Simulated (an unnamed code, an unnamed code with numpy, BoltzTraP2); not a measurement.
# Band extrema and thermoelectric coefficients of NaHF2, part 3 of 3

Aim: where do the bands of NaHF2 have their extrema, how heavy are electrons and holes, and what Seebeck coefficient follows?

unnamed code; DFT PBEsol, scalar-relativistic, plane waves, PAW.

So far, gap (eV): step 8 (curvature at the band edges) 6.90.

## Step 9: Transport from the interpolated bands

The bands are interpolated by star functions and summed on a fine mesh. With rigid bands and one relaxation time τ, the Seebeck coefficient is free of τ and the conductivities scale with it.

This step: DFT PBEsol, scalar-relativistic, plane waves, PAW (unnamed code with numpy post-processing).

Numbers from this step:

```yaml
hole_density_of_states_mass_at_300_k: 12.1 m_e, all valleys
electron_density_of_states_mass_at_300_k: 0.627 m_e, all valleys; rough where light
gap_used: 6.902 eV
```

Rigid bands, constant relaxation time; rows that the mesh does not resolve are left out; y agrees with x. Transport, by row, the first 40 of 48 rows:

```csv
T (K),"doping (cm^-3, + holes)",mu - E_VBM (eV),S x (uV/K),S z (uV/K),sigma/tau x (1/(Ω m s)),sigma/tau z (1/(Ω m s)),kappa_e/tau x (W/(m K s)),kappa_e/tau z (W/(m K s)),S² sigma/tau x (W/(m K² s)),S² sigma/tau z (W/(m K² s)),"R_H, B along z (cm³/C)",Lorenz number (1e-8 V²/K²),conductivity mass (m_e),minority/majority carriers,mean S with tau ~ 1/DOS (uV/K)
300,-1.00e21,7.454,-19.3,-19.2,4.05e19,4.01e19,2.94e14,2.92e14,1.52e10,1.47e10,-0.00624,2.42,0.698,6.20e-126,-10.4
300,-3.00e20,7.155,-43.1,-42.1,1.27e19,1.30e19,9.03e13,9.17e13,2.36e10,2.31e10,-0.0208,2.36,0.659,2.20e-120,-27.8
300,-1.00e20,7.022,-82.5,-83.2,4.35e18,4.45e18,2.91e13,2.97e13,2.96e10,3.08e10,-0.0624,2.23,0.643,1.10e-117,-56.2
300,-3.00e19,6.947,-154,-154.7,1.34e18,1.36e18,8.07e12,8.24e12,3.18e10,3.26e10,-0.208,2.01,0.628,7.00e-116,-117.8
300,-1.00e19,6.904,-237.7,-238.1,4.50e17,4.56e17,2.56e12,2.62e12,2.54e10,2.58e10,-0.624,1.9,0.624,1.10e-114,-196.5
300,-3.00e18,6.868,-337.4,-337.6,1.35e17,1.37e17,7.50e11,7.67e11,1.54e10,1.56e10,-2.08,1.86,0.623,1.50e-113,-294
300,-1.00e18,6.838,-431,-431.1,4.50e16,4.57e16,2.48e11,2.54e11,8.36e9,8.49e9,-6.24,1.84,0.623,1.40e-112,-386.8
300,-1.00e17,6.778,-628.9,-629,4.50e15,4.57e15,2.47e10,2.53e10,1.78e9,1.81e9,-62.4,1.84,0.623,1.50e-110,-584.3
300,1.00e17,0.2394,1011,1039,3.32e14,5.92e14,1.77e9,4.29e9,3.40e8,6.39e8,80,2.08,6.73,1.50e-110,952.5
300,1.00e18,0.1798,812.8,840.6,3.32e15,5.92e15,1.77e10,4.29e10,2.19e9,4.18e9,8,2.08,6.73,1.50e-112,754.1
300,3.00e18,0.1514,718.2,745.9,9.96e15,1.78e16,5.31e10,1.29e11,5.14e9,9.88e9,2.67,2.08,6.73,1.60e-113,659.5
300,1.00e19,0.1203,614.5,642.3,3.32e16,5.92e16,1.77e11,4.29e11,1.25e10,2.44e10,0.8,2.08,6.73,1.50e-114,555.8
300,3.00e19,0.0917,520,547.9,9.95e16,1.78e17,5.31e11,1.29e12,2.69e10,5.33e10,0.266,2.08,6.74,1.60e-115,461.4
300,1.00e20,0.06,416.9,445.1,3.31e17,5.92e17,1.77e12,4.30e12,5.75e10,1.17e11,0.0799,2.09,6.74,1.40e-116,358.5
300,3.00e20,0.0301,324.2,353.2,9.86e17,1.78e18,5.31e12,1.29e13,1.04e11,2.21e11,0.0266,2.1,6.77,1.50e-117,266.3
300,1.00e21,-0.0062,226.9,258.5,3.20e18,5.93e18,1.76e13,4.35e13,1.65e11,3.96e11,0.00789,2.13,6.85,1.10e-118,170.5
600,-1.00e21,7.45,-38.7,-38.1,4.04e19,4.00e19,5.74e14,5.68e14,6.03e10,5.80e10,-0.00624,2.37,0.7,9.80e-63,-21.6
600,-3.00e20,7.148,-82.5,-81,1.27e19,1.29e19,1.69e14,1.70e14,8.65e10,8.46e10,-0.0208,2.21,0.662,1.10e-59,-55.6
600,-1.00e20,7.005,-145.7,-145.4,4.31e18,4.41e18,5.32e13,5.36e13,9.16e10,9.32e10,-0.0624,2.05,0.649,5.40e-58,-108.7
600,-3.00e19,6.909,-234.8,-235,1.31e18,1.34e18,1.52e13,1.54e13,7.23e10,7.39e10,-0.208,1.93,0.64,1.20e-56,-191.8
600,-1.00e19,6.842,-324.9,-325.2,4.39e17,4.48e17,4.97e12,5.04e12,4.64e10,4.73e10,-0.624,1.88,0.637,1.30e-55,-279.8
600,-3.00e18,6.776,-427,-427.3,1.32e17,1.34e17,1.48e12,1.50e12,2.41e10,2.46e10,-2.08,1.87,0.636,1.50e-54,-381.1
600,-1.00e18,6.718,-521.2,-521.5,4.40e16,4.48e16,4.92e11,4.99e11,1.20e10,1.22e10,-6.24,1.86,0.636,1.40e-53,-475
600,-1.00e17,6.599,-719.5,-719.8,4.40e15,4.48e15,4.92e10,4.98e10,2.28e9,2.32e9,-62.4,1.86,0.636,1.40e-51,-673.1
600,1.00e17,0.5444,1102,1147,2.46e14,5.98e14,1.90e9,6.05e9,2.99e8,7.87e8,82,1.51,7.76,1.40e-51,1059
600,1.00e18,0.4254,904.1,948.3,2.46e15,5.98e15,1.90e10,6.05e10,2.01e9,5.38e9,8.2,1.51,7.76,1.40e-53,860.2
600,3.00e18,0.3685,809.4,853.6,7.37e15,1.80e16,5.70e10,1.81e11,4.83e9,1.31e10,2.73,1.51,7.76,1.60e-54,765.6
600,1.00e19,0.3063,705.7,749.9,2.46e16,5.98e16,1.90e11,6.05e11,1.22e10,3.36e10,0.82,1.51,7.76,1.40e-55,661.9
600,3.00e19,0.2494,611,655.2,7.36e16,1.80e17,5.69e11,1.81e12,2.75e10,7.70e10,0.273,1.51,7.76,1.50e-56,567.3
600,1.00e20,0.1869,507.5,551.6,2.45e17,5.98e17,1.89e12,6.04e12,6.31e10,1.82e11,0.082,1.51,7.77,1.40e-57,463.9
600,3.00e20,0.1293,413.3,457.4,7.31e17,1.80e18,5.66e12,1.81e13,1.25e11,3.76e11,0.0273,1.5,7.79,1.50e-58,370.3
600,1.00e21,0.0644,311.2,355.2,2.39e18,5.99e18,1.86e13,5.97e13,2.32e11,7.55e11,0.00816,1.5,7.85,1.30e-59,270.1
900,-1.00e21,7.444,-57.7,-56.5,4.02e19,3.97e19,8.32e14,8.20e14,1.34e11,1.27e11,-0.00625,2.3,0.704,1.60e-41,-33.5
900,-3.00e20,7.133,-116,-114.2,1.26e19,1.28e19,2.38e14,2.39e14,1.70e11,1.66e11,-0.0208,2.09,0.667,2.90e-39,-81.8
900,-1.00e20,6.975,-190.8,-189.6,4.28e18,4.35e18,7.58e13,7.59e13,1.56e11,1.56e11,-0.0624,1.96,0.655,6.80e-38,-149
900,-3.00e19,6.854,-286.1,-285.3,1.29e18,1.32e18,2.21e13,2.22e13,1.06e11,1.07e11,-0.208,1.89,0.65,1.10e-36,-240.4
900,-1.00e19,6.76,-378.2,-377.5,4.32e17,4.40e17,7.30e12,7.32e12,6.18e10,6.27e10,-0.624,1.87,0.648,1.10e-35,-331.2
900,-3.00e18,6.664,-481,-480.4,1.30e17,1.32e17,2.18e12,2.19e12,3.00e10,3.05e10,-2.08,1.86,0.647,1.20e-34,-433.6
900,-1.00e18,6.578,-575.4,-574.8,4.33e16,4.41e16,7.27e11,7.29e11,1.43e10,1.46e10,-6.24,1.86,0.647,1.10e-33,-527.8
900,-1.00e17,6.399,-773.7,-773.1,4.33e15,4.41e15,7.26e10,7.28e10,2.59e9,2.63e9,-62.4,1.85,0.647,1.10e-31,-726.1
```

Mean of the diagonal. Table of Seebeck coefficient by p-type doping:

```csv
p-type doping (cm^-3),300 K (μV/K),600 K (μV/K),900 K (μV/K)
1.0e17,1020,1117,1159
1.0e18,822,919,960
3.0e18,727,824,866
1.0e19,624,720,762
3.0e19,529,626,667
1.0e20,426,522,564
3.0e20,334,428,469
1.0e21,238,326,366
```

The density of states has structure finer than the step of the table below, so its rows give means over 0.5 eV, whole bins alone (the curve runs from -1.5 to 8.38 eV). Peaks (eV: height): -1.34: 6.95, -0.74: 10.3, -0.22: 15.5.

Table of density of states by energy, zero at the valence-band maximum; means over each step:

```csv
energy (eV),density of states (states/eV/cell)
-1.0,5.53
-0.5,8.06
0.0,4.18
0.5,0
1.0,0
1.5,0
2.0,0
2.5,0
3.0,0
3.5,0
4.0,0
4.5,0
5.0,0
5.5,0
6.0,0
6.5,0
7.0,0.0464
7.5,0.145
8.0,0.224
```

Settings: bands on 18×18×18 points, 3255 star functions (5 a point), sums on 112×112×112; no shift of the gap.

The thermal density-of-states mass of electrons, 0.63 mₑ, agrees with 0.62 mₑ from the curvature and the valley count.

## Step 10: The same bands in BoltzTraP2

BoltzTraP2 reads the same dense bands, as an independent check.

This step: DFT PBEsol, scalar-relativistic, plane waves, PAW; rigid bands, constant relaxation time (BoltzTraP2 26.3.1).

Command:

```
$ btp2 -vv -n 2 interpolate -m 10 -e -0.2 -E 0.2 boltztrap.boltztrap
$ btp2 -vv -n 2 integrate interpolation.bt2 300:801:250
```

Numbers of over 12 decimals in the logs are rounded to 6 here.

Log:

```text
[... loader messages cut ...]
INFO    │ successfully loaded a VASP calculation
INFO    │ Fermi energy: 0.061599
INFO    │ Number of independent second-order linear response tensors: 2
INFO    │ Nvalence (before BANDANA) = 24.0
INFO    │ BANDANA output
INFO    │ 7 -0.124635 -0.083567 True
INFO    │ 8 -0.108445 -0.083567 True
INFO    │ 9 -0.100727 -0.073518 True
INFO    │ 10 -0.085690 -0.065228 True
INFO    │ 11 -0.077321 -0.065228 True
INFO    │ 12 0.188426 0.388315 True
INFO    │ Nvalence (after BANDANA chops off low and high lying bands) = 10.0
INFO    │ there are 580 irreducible k points in the input
INFO    │ 5800 irreducible k points have been requested
INFO    │ 12 unique rotations
INFO    │ 69600 total k points in the sphere
INFO    │ 6065 irreducible k points have been generated
INFO    │ the interpolation took 3.44 s
INFO    │ about to save the results to <dir>
INFO    │ saving the results took 0.336 s
INFO    │ successfully loaded a BT2 calculation
INFO    │ Fermi energy: 0.061599
INFO    │ sucessfully loaded interpolation.bt2
INFO    │ rebuilding the bands took 1.67 s
INFO    │ computing the DOS took 1.15 s
INFO    │ smoothing the DOS took 0.00101 s
INFO    │ Temperatures: [300. 550. 800.]
INFO    │ Fermi level from DFT: 0.061599
INFO    │ Refined Fermi level: 0.061609
INFO    │ Intrinsic chemical potential for each T: [0.06160931 0.06160931 0.06160931]
INFO    │ Chemical potentials: [-0.10125691 -0.10082831 -0.10039972 ...  0.36719777  0.36762636
INFO    │   0.36805496]
INFO    │ computing the FD moments took 0.736 s
INFO    │ trace output file: interpolation.trace
INFO    │ conductivity/seebeck output file: interpolation.condtens
INFO    │ Hall coefficient output file: interpolation.halltens
INFO    │ JSON output file: interpolation.btj
```

Elapsed: 13 s, on 2 threads of Arm Neoverse N1, shared host; peak memory 0.7 GiB.

Resolved: 1.6 or more steps of the interpolation mesh to the thermal or Fermi wavevector, and some 400 points in the thermal shell; interpolated between the rows of .condtens and .halltens to the stated doping; y agrees with x. Transport, by row:

```csv
T (K),"doping (cm^-3, + holes)",mu - E_VBM (eV),S x (uV/K),S z (uV/K),sigma/tau x (1/(Ω m s)),sigma/tau z (1/(Ω m s)),kappa_e/tau x (W/(m K s)),kappa_e/tau z (W/(m K s)),"R_H xyz, B along z (cm³/C)",resolved by the mesh
300,-1.00e21,7.454,-20.4,-18.8,4.04e19,4.02e19,2.97e14,2.93e14,-0.00626,yes
300,-3.00e20,7.156,-44.9,-41.8,1.27e19,1.31e19,9.04e13,9.21e13,-0.0208,yes
300,-1.00e20,7.023,-83.4,-84.9,4.37e18,4.48e18,2.90e13,2.95e13,-0.062,yes
300,-3.00e19,6.947,-153.2,-156.8,1.35e18,1.34e18,8.15e12,8.26e12,-0.206,yes
300,-1.00e19,6.904,-237.6,-238.6,4.54e17,4.49e17,2.56e12,2.65e12,-0.617,yes
300,-1.00e18,6.838,-431.7,-430.9,4.53e16,4.51e16,2.47e11,2.57e11,-6.2,yes
300,1.00e18,0.1801,811.7,839.7,3.32e15,5.90e15,1.77e10,4.23e10,8.03,yes
300,1.00e19,0.1205,613.5,641.8,3.32e16,5.90e16,1.78e11,4.28e11,0.803,yes
300,3.00e19,0.092,519,547.4,9.94e16,1.77e17,5.36e11,1.29e12,0.268,yes
300,1.00e20,0.0603,416,444.7,3.30e17,5.90e17,1.79e12,4.30e12,0.0802,yes
300,3.00e20,0.0303,323.4,352.9,9.84e17,1.77e18,5.35e12,1.30e13,0.0266,yes
300,1.00e21,-0.0061,226.6,258.5,3.20e18,5.92e18,1.77e13,4.35e13,0.0079,yes
550,-1.00e21,7.451,-35.6,-34.6,4.04e19,4.01e19,5.28e14,5.23e14,-0.00624,yes
550,-3.00e20,7.149,-76.9,-74.5,1.27e19,1.30e19,1.56e14,1.58e14,-0.0208,yes
550,-1.00e20,7.009,-136.6,-137.3,4.33e18,4.43e18,4.94e13,4.94e13,-0.0622,yes
550,-3.00e19,6.917,-223.8,-226.1,1.32e18,1.34e18,1.41e13,1.41e13,-0.207,yes
550,-1.00e19,6.854,-313.4,-315.7,4.43e17,4.46e17,4.60e12,4.63e12,-0.62,yes
550,-1.00e18,6.74,-509.5,-511.6,4.44e16,4.47e16,4.53e11,4.58e11,-6.2,yes
550,1.00e18,0.3824,893.4,937,2.58e15,6.00e15,1.91e10,5.79e10,8.14,yes
550,1.00e19,0.2732,695.2,739,2.58e16,6.01e16,1.93e11,5.87e11,0.814,yes
550,3.00e19,0.221,600.6,644.4,7.73e16,1.80e17,5.78e11,1.77e12,0.271,yes
550,1.00e20,0.1637,497.1,540.9,2.57e17,6.01e17,1.92e12,5.88e12,0.0813,yes
550,3.00e20,0.1108,403,446.9,7.68e17,1.80e18,5.75e12,1.76e13,0.0271,yes
550,1.00e21,0.0508,301.4,345.1,2.51e18,6.02e18,1.88e13,5.80e13,0.00808,yes
800,-1.00e21,7.446,-51.5,-50.2,4.02e19,3.98e19,7.48e14,7.38e14,-0.00625,yes
800,-3.00e20,7.139,-105.6,-103.5,1.27e19,1.28e19,2.15e14,2.17e14,-0.0208,yes
800,-1.00e20,6.986,-177.2,-176.7,4.30e18,4.38e18,6.85e13,6.82e13,-0.0623,yes
800,-3.00e19,6.874,-270.9,-271.5,1.30e18,1.32e18,1.99e13,1.98e13,-0.207,yes
800,-1.00e19,6.79,-362.5,-363.3,4.36e17,4.42e17,6.56e12,6.53e12,-0.621,yes
800,-1.00e18,6.627,-559.5,-560.4,4.37e16,4.42e16,6.51e11,6.48e11,-6.21,yes
800,1.00e18,0.6032,934.2,977.4,2.04e15,5.76e15,1.77e10,6.42e10,8.5,yes
800,1.00e19,0.4445,736.1,779.5,2.04e16,5.76e16,1.81e11,6.56e11,0.85,yes
800,3.00e19,0.3687,641.5,684.8,6.13e16,1.73e17,5.44e11,1.97e12,0.283,yes
800,1.00e20,0.2855,537.9,581.2,2.04e17,5.76e17,1.81e12,6.57e12,0.0849,yes
800,3.00e20,0.2091,443.4,486.7,6.10e17,1.73e18,5.43e12,1.97e13,0.0283,yes
800,1.00e21,0.124,340.5,383.4,2.00e18,5.76e18,1.79e13,6.54e13,0.00846,yes
```

Where its mesh resolves the carriers it lies within 2 µV/K of the own sums, in the mean over directions.

## Step 11: Summary of results

```yaml
gap: 6.902 eV, indirect
valence_band_maximum: T
conduction_band_minimum: Γ
electron_masses_m: 0.607, 0.627, 0.627
hole_masses_along_100_from_the_top_branch_down_m: 14.5, 3.37
hole_masses_along_001_from_the_top_branch_down_m: 4.32, 4.32
seebeck_coefficient_at_300_k_n_type_1e19_cm_minus3_x_y_z: -238, -238, -238 µV/K
seebeck_coefficient_at_300_k_p_type_1e19_cm_minus3_x_y_z: 614, 614, 642 µV/K
```

What this shows: NaHF2 has an indirect gap of 6.90 eV at this level, from T to Γ, with conductivity masses of 0.62 mₑ (from the curvature) for electrons and 6.7 mₑ (thermal average) for holes. The conduction valley is nearly isotropic. The valence top is 2-fold degenerate, so holes have several branches whose masses depend on direction. At 1e20 cm⁻³ and 300 K the power factor over τ is larger for holes, by a factor of 2.6; equal relaxation times are assumed, which favours heavy bands. BoltzTraP2 and the finer own interpolation differ by 1 µV/K in the median over 12 shared points, 1 at most. Between 1e17 and 1e18 cm⁻³ the Seebeck coefficient of holes falls by 198 µV/K, the (k/e) ln 10 = 198 µV/K a decade of a non-degenerate gas. Holes this heavy tend to trap themselves as small polarons, for which band transport fails. Holes in wide-gap halides tend to trap themselves and hop, and such crystals are hard to dope, so the p-type rows are formal. Semilocal functionals usually give gaps that are too small, and light masses that are too light along with them. Heavy hole masses rest on level differences of a few meV, which the changing plane-wave count disturbs at this cutoff; they can be off by a quarter.

[Launcher and loader lines and one remark on files are left out of these logs.]

[Logs are printed without paths, hosts, clocks, repeated set-up lines and the standing remarks that a program may print on its own settings, such as how far it seeks lower states.]

[Hosts, paths, dates, database ids (printed as entryN), source tags and the programs' standing remarks are cut or masked in the printed files.]
